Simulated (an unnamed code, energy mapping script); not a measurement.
# MnSe in the rock-salt structure: exchange couplings from total energies, part 3 of 3

Wanted: the magnetic order of MnSe in the rock-salt structure, its couplings and an estimate of its ordering temperature, by PBE+U (1.32 eV).

PBE with U = 1.32 eV on Mn d, ortho-atomic projectors; plane waves, U on orthogonalised atomic orbitals unless named otherwise, collinear spin, no spin–orbit coupling.

So far. Step 9 (Uncompensated ++− start in cell C (6 atoms)): The run ends ferrimagnetic, 49.48 meV a magnetic atom below the parallel order of its cell (energies taken at zero occupation width, not the printed F). Step 10 (Order 7: parallel, cell D of 6 atoms): The run ends ferromagnetic. For each magnetic atom its energy differs from the parallel run of the first cell by 0.41 meV, an error that one common reference would have brought in.

## 11. Order 8: uncompensated ++−, cell D of 6 atoms

This order reverses 6.67 of the 12 neighbours at 3.88 Å, 2.67 of the 6 neighbours at 5.48 Å and 8 of the 24 neighbours at 6.71 Å, counted for an average magnetic atom.

File input.yaml:

```yaml
crystal:
  lattice:
    - [0.0, -2.74061602, -2.74061602]
    - [-5.48123204, 0.0, 0.0]
    - [2.74061602, 5.48123204, -2.74061602]
  atoms:
    - { symbol: Mn, position: [0.666666667, 0.666666667, 0.333333333], spin: 4.5 }
    - { symbol: Mn, position: [0.333333333, 0.333333333, 0.666666667], spin: 4.5 }
    - { symbol: Mn, position: [0.0, 0.0, 0.0], spin: -4.5 }
    - { symbol: Se, position: [0.666666667, 0.166666667, 0.333333333] }
    - { symbol: Se, position: [0.333333333, 0.833333333, 0.666666667] }
    - { symbol: Se, position: [0.0, 0.5, 0.0] }
magnetization:
  spin_polarized: true
kpoints:
  mp_grid: { grid: [6, 6, 6] }
hamiltonian:
  xc: pbe
  hubbard:
    sites:
      - { species: Mn, l: d, u_eff: 1.32 }
      - { site: 0, l: d, u_eff: 1.32, starting_ns: [{ spin: up, occupation_matrix: mn1_major }, { spin: down, occupation_matrix: mn1_minor }] }
      - { site: 1, l: d, u_eff: 1.32, starting_ns: [{ spin: up, occupation_matrix: mn1_major }, { spin: down, occupation_matrix: mn1_minor }] }
      - { site: 2, l: d, u_eff: 1.32, starting_ns: [{ spin: up, occupation_matrix: mn1_minor }, { spin: down, occupation_matrix: mn1_major }] }
    projectors: ortho-atomic
    occupation_matrices:
      mn1_major:
        matrix:
          - [0.988, 0.0, 0.0, 0.0, 0.0]
          - [0.0, 0.998, 0.0, 0.0, 0.0]
          - [0.0, 0.0, 0.998, 0.0, 0.0]
          - [0.0, 0.0, 0.0, 0.988, 0.0]
          - [0.0, 0.0, 0.0, 0.0, 0.998]
      mn1_minor:
        matrix:
          - [0.137, 0.0, 0.0, 0.0, 0.0]
          - [0.0, 0.039, 0.0, 0.0, 0.0]
          - [0.0, 0.0, 0.039, 0.0, 0.0]
          - [0.0, 0.0, 0.0, 0.137, 0.0]
          - [0.0, 0.0, 0.0, 0.0, 0.039]
scf:
  occupations: { method: fermi_dirac, width: 0.05 }
output:
  eigenvalues: true
```

Command:

```console
$ dft run input.yaml --threads 4 --pin off --max-ram 8192MiB --backend cpu --events-out ev --progress --plain --runs-dir out
```

Numbers of over 12 decimals in the logs are rounded to 6 here.

Output:

```text
[...]
Crystal: 6 atoms, lattice volume = 123.508 Å³
Basis set: ecut = 420 eV, 2453 PW (Γ)
Bands: 64, of which v1, the nominal top of the filled ones, is band 47 counted from 1 (46 counted from 0)
Symmetry: 8 space group operations
[...]
k-points: 46 of 216
[...]
Starting moments: Σ|m| = 13.5 μB on 3 of 6 sites
[...]
k-point 1 ↑: bands = [... 43 lower, 7.8268, 8.2028, 8.8731, 9.4017, 9.5471, 9.9331, 11.8690, 12.0431, ... 13 higher]
  k-point 2 ↑: bands = [... 43 lower, 7.9149, 8.0744, 8.1896, 9.1686, 9.2686, 10.4643, 11.8383, 11.8760, ... 13 higher]
  k-point 45 ↓: bands = [... 43 lower, 9.7898, 12.2215, 12.2541, 12.3149, 12.3497, 12.4751, 12.5255, 12.7522, ... 13 higher]
Occupation matrices written to <dir>
[key lines of the parts left out:]
SCF converged after 13 iterations
Magnetization: 4.9999 μB (48.9999 up, 44.0001 down)
Free energy (F): -28104.957789 eV
Fermi energy:    10.963198 eV
```

It took 30 s on 4 threads of Arm Neoverse N1, shared host; peak memory 0.93 GiB.

The run ends ferrimagnetic, 71.23 meV a magnetic atom below the parallel order of its cell.

## 12. From energies to couplings

Each energy difference is a sum of couplings weighted by the pairs that the order reverses. A few near shells are fitted to the differences by least squares. Energies are those extrapolated to zero occupation width, not the free energies F.

The orders that converged (zero: parallel moments in the same cell):

```csv
order,atoms,energy (meV a magnetic atom),moments (μB),moments kept as typed,"opposed neighbours at 3.88, 5.48, 6.71 Å"
parallel in cell A,4,0.00,4.47,yes,"0, 0, 0"
compensated +− in cell A,4,-104.12,4.34,yes,"6, 6, 12"
parallel in cell B,4,0.00,4.47,yes,"0, 0, 0"
compensated +− in cell B,4,-31.17,4.44,yes,"8, 0, 16"
parallel in cell C,6,0.00,4.47,yes,"0, 0, 0"
uncompensated ++− in cell C,6,-49.48,4.39 to 4.44,yes,"5.33, 1.33, 16"
parallel in cell D,6,0.00,4.47,yes,"0, 0, 0"
uncompensated ++− in cell D,6,-71.23,4.34 to 4.42,yes,"6.67, 2.67, 8"
```

Fitted to E = −Σ J e·e over ordered pairs of unit vectors (J > 0 favours parallel moments):

```csv
pair,distance (Å),neighbours,J (meV)
Mn–Mn,3.88,12,-2.10
Mn–Mn,5.48,6,-6.69
Mn–Mn,6.71,24,-0.106
```

Adding the shell at 7.75 Å gives -1.6, -6.7, -0.17 and -0.84 meV and a mean-field temperature of 235 K, an exact solve that tests nothing.

Limits of this fit: some orders are gapless and others have a gap.

In mean field these couplings order at 310 K, at q = (0.50, 0.50, 0.50) in fractions of the conventional cell's reciprocal vectors, and give a Curie–Weiss temperature of -525 K.

## 13. Monte Carlo

Mean field ignores fluctuations and overstates the ordering temperature, so the model is also sampled. The heat capacity peaks where order sets in.

Classical unit spins with these couplings on 8×8×4 copies of a cell that holds the lowest order (512 spins), heat-bath sweeps, cooled from random directions, 1009 sweeps to settle and 3027 measured at each temperature, averaged over 4 runs.

```csv
T (K),order along the lowest pattern,net moment,heat capacity (k_B a spin)
37.3,0.35,0.01,1.02
63.7,0.43,0.01,1.06
103,0.36,0.01,1.20
130,0.38,0.01,1.25
156,0.36,0.02,1.40
196,0.27,0.02,1.74
209,0.26,0.02,1.93
222,0.22,0.02,1.79
249,0.16,0.02,1.16
275,0.12,0.02,0.66
315,0.09,0.02,0.36
342,0.08,0.02,0.29
```

The smoothed heat capacity peaks at 209 K. The order column follows one pattern alone; equivalent domains or another pattern share the rest.

## 14. Outcome

| Item | Value |
| --- | --- |
| lowest order tried | compensated +− in cell A |
| largest fitted value, Mn–Mn at 5.48 Å | -6.69 meV |
| ordering temperature, mean field | 310 K |
| heat-capacity peak, Monte Carlo | 209 K |

Of the orders tried, MnSe in the rock-salt structure prefers the order “compensated +− in cell A” under PBE+U (1.32 eV), with 6 of 12 neighbours at 3.88 Å, 6 of 6 neighbours at 5.48 Å and 12 of 24 neighbours at 6.71 Å opposed. The largest fitted coupling is the Mn–Mn pair at 5.48 Å, antiferromagnetic at -6.7 meV, across a ligand at about 180°. The orders also reverse pairs at 7.75 Å, which are not fitted, so the fitted values hold their part too. With 4 differences for 3 couplings the fit misses by 5.8 meV at most, which is not small: farther shells, terms beyond the Heisenberg form or the mesh can cause that. In the fitted orders moments change by up to 3.1 % against the parallel run of the same cell, so their size stays put. One more shell, at 7.75 Å, moves the mean-field temperature from 310 to 235 K, so the temperatures, and any agreement with experiment, hang on where the fit is cut. The fit is in doubt: some orders are gapless and others have a gap. The couplings are then rough, the small ones most of all. Monte Carlo puts the peak at 0.67 of the mean-field temperature, since mean field leaves out fluctuations. In tests on simple cubic and body-centred models such peaks lay 5 to 6 % under the bulk value. On cooling, the order along the one computed pattern stays at or under 0.49: the model settles in an equivalent domain, a degenerate mixture or another order. The cell was built from a prototype and relaxed; a distortion that needs a larger cell, or another structure that the compound may prefer, is not captured.

Comparison with the measured values:

| quantity | measured | PBE+U (1.32 eV), Monte Carlo |
| --- | --- | --- |
| ordering temperature (spin model) (K) | 130 | 209 (+60.8 %) |

Measured values from arxiv:1410.6562 (2014).

Verdict: The ordering temperature is off by +60.8 %: a clear miss.

[Logs and program files are shortened in this print: banners, set-up blocks, solver, clock and traceback lines can be left out without a mark of their own.]

[Logs are printed without paths, hosts, clocks, repeated set-up lines and the standing remarks that a program may print on its own settings, such as how far it seeks lower states.]

[Hosts, paths, dates, database ids (printed as entryN), source tags and the programs' standing remarks are cut or masked in the printed files.]

[Where a cell is said to come from a database of computed structures, the database is the Materials Project.]
